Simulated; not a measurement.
# SnS2 (P-3m1): band gap by G0W0 on HSE06, part 2 of 2

Wanted: the gap of SnS2 (P-3m1) with a many-body correction, and the time that it takes.

HSE06, then G0W0 on it, plane waves, PAW. Known limits of the many-body steps: finite bands, screening cutoff and k mesh; no spin-orbit coupling in G0W0.

So far. Step 2 (The starting point: HSE06): Over mesh and listed points the gap is 2.243 eV, from k = (0.067, 0.067, 0.000) to k = (0.500, 0.000, 0.350). The least direct gap found is 2.729 eV, at k = (0.000, 0.417, 0.250). On the 6×6×4 mesh alone the same run gives 2.321 eV, so that mesh misses an edge of HSE06: 2.321 − 2.243 = +0.078 eV.

In doubt: masses and optical values from hybrid runs of this build are listed as unsure (step 3), which bears on the screening that GW takes from such a start.

### 3. G0W0 on the 6×6×4 mesh

G0W0 replaces the xc potential by a self-energy built once from the orbitals of the start. Levels are corrected in the window of bands that the input names, at points of the mesh.

This step: G0W0 on HSE06, plane waves, PAW.

input.yaml reads:

```yaml
crystal:
  lattice:
    - [3.6456, 0.0, 0.0]
    - [-1.8228, 3.157182, 0.0]
    - [0.0, 0.0, 5.8934]
  atoms:
    - { symbol: Sn, position: [0.0, 0.0, 0.0] }
    - { symbol: S, position: [0.3333333333, 0.6666666667, 0.252241485] }
    - { symbol: S, position: [0.6666666667, 0.3333333333, 0.747758515] }
kpoints:
  mp_grid: { grid: [6, 6, 4] }
hamiltonian:
  xc: hse06
scf:
  occupations: { method: fixed }
gw:
  n_empty_bands: 202
  ecut_chi: 120
  qp_bands: [v2, c2]
  qp_kpoints: band_edges
  screening: { model: contour_deformation }
```

Command:

```
> dft run input.yaml --threads 3 --pin off --max-ram 92160MiB --backend cuda --events-out ev --progress --plain --runs-dir out --devices 1 --max-vram 13GiB
```

Numbers of over 12 decimals in the logs are rounded to 6 here.

The log of the run:

```text
GPUs: using 1 of 1 available (devices: 1).
[...]
GPU FFT provider: cuFFT
GPU libraries: cuBLAS 13.8.2, cuFFT 12.4.0, cuSOLVER 12.3.4
Crystal: 3 atoms, lattice volume = 67.832 Å³
Basis set: ecut = 420 eV, 1315 PW (Γ)
Bands: 17, of which v1, the nominal top of the filled ones, is band 13 counted from 1 (12 counted from 0)
Symmetry: 12 space group operations
[...]
k-points: 24 of 144
[...]
GPU buffer pool allocated for 25000 grid points (all kernels)
[...]
SCF iter   1: F=—  HF=-7829.406241 eV  |F-HF|=—  |Δ(HF+E_count)|=         —  Δρ=1.34e-3  dr2=1.41e-3  ethr=1.77e-3  ⟨swp⟩=8.0  Hψ=1927  notcnv=0
[...]
SCF iter   3: F=-7829.406881 eV  HF=-7829.406811 eV  |F-HF|=6.94e-5  |Δ(HF+E_count)|=   7.21e-6  Δρ=4.25e-4  dr2=7.10e-5  ethr=1.88e-6  ⟨swp⟩=4.0  Hψ=1155  notcnv=0
SCF 1 stopped early in 3 iterations: F = -7829.406881 eV  dr2 = 7.10e-5
[...]
GPU FFT provider: cuFFT
GPU libraries: cuBLAS 13.8.2, cuFFT 12.4.0, cuSOLVER 12.3.4
[...]
GPU buffer pool allocated for 25000 grid points (all kernels)
[...]
Frozen-core exchange: fock
SCF iter   1: F=—  HF=-7834.634529 eV  |F-HF|=—  |Δ(HF+E_count)|=         —  Δρ=6.28e-3  dr2=1.88e-2  ethr=2.73e-6  ⟨swp⟩=7.7  Hψ=2193  notcnv=0
[...]
SCF iter   7: F=-7834.638155 eV  HF=-7834.638155 eV  |F-HF|=8.24e-9  |Δ(HF+E_count)|=   6.13e-6  Δρ=1.57e-5  dr2=4.26e-7  ethr=1.92e-8  ⟨swp⟩=4.1  Hψ=1259  notcnv=0
SCF 2 stopped early in 7 iterations: F = -7834.638155 eV  dr2 = 4.26e-7
hybrid outer 1: dexx = +1.044e-2 eV, tail = 4.21e-5 eV
GPU FFT provider: cuFFT
GPU libraries: cuBLAS 13.8.2, cuFFT 12.4.0, cuSOLVER 12.3.4
GPU buffer pool allocated for 25000 grid points (all kernels)
[...]
Frozen-core exchange: fock
SCF iter   1: F=—  HF=-7834.637970 eV  |F-HF|=—  |Δ(HF+E_count)|=         —  Δρ=2.07e-5  dr2=3.88e-7  ethr=8.09e-7  ⟨swp⟩=3.7  Hψ=997  notcnv=0
[...]
SCF iter   2: F=-7834.637971 eV  HF=-7834.637971 eV  |F-HF|=1.48e-8  |Δ(HF+E_count)|=   4.21e-7  Δρ=1.28e-5  dr2=9.58e-8  ethr=1.32e-9  ⟨swp⟩=5.1  Hψ=1670  notcnv=0  defer=3
SCF 3 converged in 2 iterations: F = -7834.637971 eV  dr2 = 9.58e-8
[...]
the search or the solves at the SCF's close seem to have found levels that the self-consistency loop had missed (the run counts 1). By its estimate they hold under 1e-12 electrons; where the run keeps them, the occupations were computed again with them
[...]
NSCF: frozen V_eff on 24 k-points
Exchange-term sweep: 0 of 24 (spin, k) points
Exchange-term sweep: 2 of 24 (spin, k) points
Exchange-term sweep: 3 of 24 (spin, k) points
Exchange-term sweep: 4 of 24 (spin, k) points
Exchange-term sweep: 5 of 24 (spin, k) points
Exchange-term sweep: 6 of 24 (spin, k) points
Exchange-term sweep: 8 of 24 (spin, k) points
Exchange-term sweep: 9 of 24 (spin, k) points
Exchange-term sweep: 10 of 24 (spin, k) points
Exchange-term sweep: 11 of 24 (spin, k) points
Exchange-term sweep: 12 of 24 (spin, k) points
Exchange-term sweep: 14 of 24 (spin, k) points
Exchange-term sweep: 15 of 24 (spin, k) points
Exchange-term sweep: 16 of 24 (spin, k) points
Exchange-term sweep: 17 of 24 (spin, k) points
Exchange-term sweep: 18 of 24 (spin, k) points
Exchange-term sweep: 20 of 24 (spin, k) points
Exchange-term sweep: 21 of 24 (spin, k) points
Exchange-term sweep: 22 of 24 (spin, k) points
Exchange-term sweep: 23 of 24 (spin, k) points
Exchange-term sweep: 24 of 24 (spin, k) points
G₀W₀ screening: q 1/24
[... further progress lines ...]
[...]
Free energy (F): -7834.637971 eV
Frozen-core exchange: fock
[...]
Internal energy: -7834.637971 eV  (E = F + TS)
E sigma→0 (E₀):  -7834.637971 eV
Fermi energy:    5.883927 eV
[...]
--- Band table (eV; the first three rows and the last of 24) ---
  k-point 0: bands = [... 9 lower, 5.3015, 5.6092, 5.6092, 5.8839, 8.7837, 10.5701]
  k-point 1: bands = [... 9 lower, 5.2411, 5.2411, 5.6951, 5.6951, 9.5011, 10.6156]
  k-point 2: bands = [... 9 lower, 5.1980, 5.1980, 5.7641, 5.7641, 10.0375, 10.6461]
  k-point 23: bands = [... 9 lower, 1.5142, 2.0615, 5.5426, 5.5426, 9.9386, 12.2495]
  guard bands above this table: 2 of the run's 17 bands. The solve was not asked for them (output.publish_guard_bands: true or output.eigenvalues: true publishes all)
--- G₀W₀: contour deformation, 6 samples at zero and on the imaginary axis and 2 off it, 144 q-points, 202 empty bands' worth ---
  eigenvalues of the whole cell's RPA ε∞ on this k-mesh (on a slab, of 1 + 4πα/V) = 4.6921, 6.5461, 6.5461; static W/v taken at q = 0 is 0.166002
  bands read: the sum over 215 bands ends inside a degenerate multiplet in 2 slots, whose members it reads at an even weight; the widest, k=21: bands 215 to 216 (counted from 1) at 1/2 each
  gw.qp_kpoints: band_edges: 21 of 24 stored k-points solved, in 1 pass; an edge of the gap read off the rows below is read off those points alone
    valence top: of the k-points left out ik 16 came nearest to being solved in a further pass, in band 13 (counted from 1, as in the quasiparticle table): it holds the edge there only if its correction is more favourable than any solved in that band by at least 0.693 eV; those differ by 0.038 eV
    conduction bottom: of the k-points left out ik 17 came nearest to being solved in a further pass, in band 14 (counted from 1, as in the quasiparticle table): it holds the edge there only if its correction is more favourable than any solved in that band by at least 0.731 eV; those differ by 0.112 eV
    ik  band        ε_KS         Σx   Σc(E_QP)       V_xc       Z   E_QP_lin       E_QP  E_QP is
     0    12      5.6092   -18.3116     1.7807   -16.3990  0.7696     5.4770     5.4773  root
     0    13      5.8839   -18.4797     1.9663   -16.3545  0.7689     5.7248     5.7251  root
     0    14      8.7837   -11.3769    -3.5459   -15.0755  0.8084     8.9365     8.9363  root
     0    15     10.5701    -7.5860    -3.9898   -11.6588  0.8159    10.6532    10.6531  root
     1    12      5.6951   -18.3482     1.7465   -16.4680  0.7710     5.5613     5.5615  root
     1    13      5.6951   -18.3482     1.7465   -16.4680  0.7710     5.5613     5.5615  root
     1    14      9.5011   -11.7930    -3.6238   -15.6055  0.8007     9.6902     9.6899  root
     1    15     10.6156    -7.7363    -4.0078   -11.8296  0.8152    10.7013    10.7012  root
     2    12      5.7641   -18.3901     1.7222   -16.5341  0.7719     5.6301     5.6304  root
     2    13      5.7641   -18.3901     1.7222   -16.5341  0.7719     5.6301     5.6304  root
     2    14     10.0375   -11.8057    -3.8345   -15.8566  0.7945    10.2544    10.2539  root
     2    15     10.6461    -7.8726    -4.0197   -11.9748  0.8151    10.7287    10.7286  root
     3    12      5.8558   -18.4060     1.9464   -16.2977  0.7691     5.6935     5.6939  root
     3    13      5.8565   -18.3642     1.7329   -16.4910  0.7720     5.7160     5.7163  root
     3    14      9.7691   -11.7384    -3.7302   -15.6982  0.7910     9.9992     9.9987  root
     3    15     11.4227    -7.8887    -4.1431   -12.1109  0.8071    11.5019    11.5018  root
     4    12      5.1597   -18.1582     2.0948   -15.8989  0.7640     4.9948     4.9952  root
     4    13      5.6867   -18.2569     1.7964   -16.3185  0.7700     5.5445     5.5447  root
     4    14      9.5537   -11.2335    -3.6669   -15.1236  0.7949     9.7774     9.7769  root
     4    15     11.7342    -8.1611    -4.2239   -12.4864  0.7989    11.8357    11.8355  root
     5    12      4.7713   -17.8143     2.0195   -15.6411  0.7626     4.6173     4.6177  root
     5    13      5.6874   -18.2165     1.7765   -16.2969  0.7703     5.5440     5.5443  root
     5    14      9.7087   -11.0799    -3.7372   -15.0435  0.7943     9.9356     9.9351  root
     5    15     11.8310    -8.5584    -4.2549   -12.9142  0.7952    11.9320    11.9319  root
     6    12      5.4761   -18.1036     1.9741   -15.9639  0.7675     5.3102     5.3106  root
     6    13      5.8593   -18.3354     1.7171   -16.4770  0.7723     5.7177     5.7180  root
     6    14      9.9521   -11.5280    -3.8162   -15.5802  0.7896    10.1888    10.1881  root
     6    15     11.5535    -8.4160    -4.1629   -12.6607  0.8036    11.6353    11.6352  root
     7    12      5.3982   -17.9960     2.0156   -15.8066  0.7659     5.2240     5.2244  root
     7    13      5.7556   -18.3449     1.7652   -16.4310  0.7711     5.6066     5.6068  root
     7    14      8.9350   -10.4972    -3.5558   -14.2614  0.7998     9.1438     9.1434  root
     7    15     11.6288    -7.9713    -4.1615   -12.2133  0.8016    11.7094    11.7093  root
     8    12      4.9981   -17.9983     2.1569   -15.6713  0.7612     4.8276     4.8280  root
     8    13      5.5458   -18.2076     1.8418   -16.2142  0.7687     5.3939     5.3942  root
     8    14      8.4990   -10.4280    -3.4273   -14.0553  0.8025     8.6994     8.6990  root
     8    15     11.8469    -7.6139    -4.1777   -11.8707  0.7986    11.9261    11.9260  root
     9    12      4.7666   -17.7374     2.2094   -15.3476  0.7585     4.5856     4.5862  root
     9    13      5.4108   -18.0921     1.8813   -16.0568  0.7671     5.2565     5.2568  root
     9    14      8.6744   -10.5865    -3.4674   -14.2602  0.8006     8.8811     8.8807  root
     9    15     11.9057    -7.4708    -4.1406   -11.6735  0.8021    11.9679    11.9678  root
[...]
20    12      4.7497   -17.5454     2.0544   -15.3229  0.7601     4.5812     4.5816  root
    20    13      5.4590   -18.1395     1.9800   -15.9910  0.7666     5.2902     5.2905  root
    20    14      9.2224   -11.0456    -3.5622   -14.8384  0.7922     9.4535     9.4530  root
    20    15     12.2595    -7.9087    -4.2374   -12.2333  0.7931    12.3468    12.3467  root
    21    12      4.3713   -17.4398     2.3320   -14.9388  0.7494     4.2018     4.2024  root
    21    13      4.3713   -17.4398     2.3320   -14.9388  0.7494     4.2018     4.2024  root
    21    14      8.7723   -10.1625    -3.4324   -13.7877  0.7988     8.9655     8.9652  root
    21    15     14.0026    -8.9333    -4.7452   -13.8412  0.7850    14.1661    14.1653  root
    23    12      5.5426   -18.2651     1.9526   -16.1512  0.7671     5.3810     5.3813  root
    23    13      5.5426   -18.2651     1.9526   -16.1512  0.7671     5.3810     5.3813  root
    23    14      9.9386   -11.5529    -3.8876   -15.7048  0.7789    10.2039    10.2029  root
    23    15     12.2495    -7.4250    -4.1920   -11.6911  0.7983    12.3235    12.3235  root
```

Elapsed: 56 s, on 1 × NVIDIA H100 80GB HBM3 (shared by 6 runs) with 3 threads of AMD EPYC 7R13 (Zen 3), shared host; peak memory 1.6 GiB.

Numbers from this step:

```
bands summed                                    : 215
RPA ε∞ on this mesh (eigenvalues)               : 4.692, 6.546, 6.546
plane waves in the screening matrix             : 197
q-points in the mesh                            : 144
G0W0 gap over the corrected points              : 2.672 eV
k of the valence top                            : 0, 0, 0
k of the conduction bottom                      : 0, -0.5, 0.25
starting gap on the mesh                        : 2.321 eV
Z at the valence top                            : 0.7689
Z at the conduction bottom                      : 0.8041
least direct G0W0 gap over the corrected points : 3.081 eV
```

Over 21 of 24 irreducible mesh points the G0W0 gap is 2.672 eV, from k = Γ to k = (0.000, -0.500, 0.250). The HSE06 gap of this run on the mesh is 2.321 eV. The two states that bound the G0W0 gap lie that far apart at the start, so the correction of the gap is 2.672 − 2.321 = +0.351 eV.

Labels follow the order of the start: v1 is the top filled band, c1 the lowest empty one; levels that stay degenerate share a row, the window can cut a multiplet, doubted levels are not marked in this list, bands outside the window were not corrected, and the list may be a part of the corrected levels. Levels before and after the correction, in eV, zero at the valence-band top of each column:

```csv
,conduction bottom,valence top
HSE06,2.32,0.00
G0W0,2.67,0.00
```

```
                  level  occupation  energy (eV)
HSE06              Γ v2           2       -0.275
HSE06              Γ v1           2        0.000
HSE06              Γ c1           0        2.900
HSE06              Γ c2           0        4.686
HSE06  (0 -0.5 0.25) v2           2       -0.757
HSE06  (0 -0.5 0.25) v1           2       -0.413
HSE06  (0 -0.5 0.25) c1           0        2.321
HSE06  (0 -0.5 0.25) c2           0        5.590
 G0W0              Γ v2           2       -0.248
 G0W0              Γ v1           2        0.000
 G0W0              Γ c1           0        3.211
 G0W0              Γ c2           0        4.928
 G0W0  (0 -0.5 0.25) v2           2       -0.775
 G0W0  (0 -0.5 0.25) v1           2       -0.409
 G0W0  (0 -0.5 0.25) c1           0        2.672
 G0W0  (0 -0.5 0.25) c2           0        5.809
```

The parts of the quasiparticle energy for the two states that bound the G0W0 gap, in eV on the run's own scale (QP = start + Σx + Σc − Vxc, with Σc at the quasiparticle energy):

| edge | k | band | start | Σx | Σc | Vxc | Z | QP |
| --- | --- | --- | --- | --- | --- | --- | --- | --- |
| valence top | Γ | 13 | 5.884 | −18.480 | 1.966 | −16.355 | 0.769 | 5.725 |
| conduction bottom | (0.000, -0.500, 0.250) | 14 | 8.205 | −10.363 | −3.359 | −13.913 | 0.804 | 8.397 |

For a hybrid start, Vxc holds its share of exact exchange.

### 4. Side by side

Each gap is the least one over the points named; times are wall times on shared hosts, not benchmarks. A G0W0 time includes the run's own self-consistent start. Runs with listed points see these and the mesh alone, so an edge that moves elsewhere is missed.

```
     level   mesh       files, cutoff  bands summed, screening                            points  gap (eV)            valence top       conduction bottom  least direct gap (eV)  time
     HSE06  6×6×4  soft_2 PAW, 420 eV                        -            mesh and listed points     2.243  (0.067, 0.067, 0.000)   (0.500, 0.000, 0.350)                  2.729  35 s
G0W0@HSE06  6×6×4  soft_2 PAW, 420 eV              215, 120 eV  21 of 24 irreducible mesh points     2.672                      Γ  (0.000, -0.500, 0.250)                  3.081  56 s
```

### 5. Results

```
HSE06 gap over mesh and listed points                : 2.243 eV, from k = (0.067, 0.067, 0.000) to k = (0.500, 0.000, 0.350)
G0W0@HSE06 gap over 21 of 24 irreducible mesh points : 2.672 eV, from k = Γ to k = (0.000, -0.500, 0.250)
GW settings                                          : 6×6×4 mesh, 202 empty bands, screening to 120 eV
known limits                                         : finite bands, screening cutoff and k mesh; no spin-orbit coupling in G0W0
```

**Reading.** Over 21 of 24 irreducible mesh points the G0W0 gap is 2.672 eV, from k = Γ to k = (0.000, -0.500, 0.250). The HSE06 gap of this run on the mesh is 2.321 eV. The two states that bound the G0W0 gap lie that far apart at the start, so the correction of the gap is 2.672 − 2.321 = +0.351 eV. The valence state moves by 5.725 − 5.884 = −0.159 eV and the conduction state by 8.397 − 8.205 = +0.192 eV, on the run's own scale; how far single levels stand from their limit in bands is not shown. Over mesh and listed points, HSE06 puts the valence top at k = (0.067, 0.067, 0.000) and conduction bottom at k = (0.500, 0.000, 0.350), where no G0W0 correction was computed. The G0W0 gap over the whole zone is therefore not known from this run; at its settings it can only be equal to or under the 2.672 eV found, and no correction is carried over from another point. For the start itself the gap is 2.243 eV over mesh and listed points and 2.321 eV on the mesh of the G0W0 run. No second run with other bands and screening cutoff is shown, so the distance to the basis limit is not known. On another start, G0W0@PBE runs of this series (6×6×4 mesh, soft_2 PAW; not shown as steps) give 2.215 eV with 84 bands and 60 eV, 2.252 eV with 215 bands and 120 eV and 2.251 eV with 448 bands and 200 eV. G0W0 on other starts in this series, not shown as steps and not all at these settings: 2.252 eV on PBE (6×6×4, soft_2 PAW, 215 bands, 120 eV) and 2.852 eV on PBE0 (6×6×4, soft_2 PAW, 215 bands, 120 eV). Two runs of this series at another level, not shown as steps, test spin-orbit coupling. PBE+SOC against PBE: 1.382 − 1.382 = +0.000 eV, with the same mesh, set of files (read in its fully relativistic form for the spin-orbit run) and cutoff, and both edges at the same k points. The spin-orbit run sees mesh and listed points alone, so its gap is an upper bound: the coupling can move an edge off these points, and the change over the zone, its sign included where it is small, is not known. What spin-orbit coupling does to the G0W0 levels was not computed, so no sum with the G0W0 gap is formed. The G0W0 runs are scalar-relativistic. No pair of G0W0 runs that differ in the mesh alone is shown (6×6×4 is a supercell whose nearest images lie 22 Å apart), so the error from the mesh is not known here. G0W0 is shown with one set of atomic data (soft_2 PAW), so the error from the files is not known here.

[Paths, hosts, dates, memory and timing lines, banners, echoed tables and standing remarks are left out of the program output.]

[Logs are printed without paths, hosts, clocks, repeated set-up lines and the standing remarks that a program may print on its own settings, such as how far it seeks lower states.]

[Runs of the session that timed out or met a known fault of the program may be left out.]

[Cells called generated may have been cut or substituted from an entry of the Crystallography Open Database or the Materials Project.]

[Hosts, paths, dates, database ids (printed as entryN), source tags and the programs' standing remarks are cut or masked in the printed files.]

[Where an RPA ε∞ is given, it is that of the G0W0 mesh and is not shown converged in it. Names of k-points follow the symmetry that the program found, which can be lower than the space group named. Band edges on a path are those of the sampled points; other points can move an edge, and change direct to indirect where valleys lie close.]

[Hybrid gaps are those of their k-mesh and are not shown converged in it.]
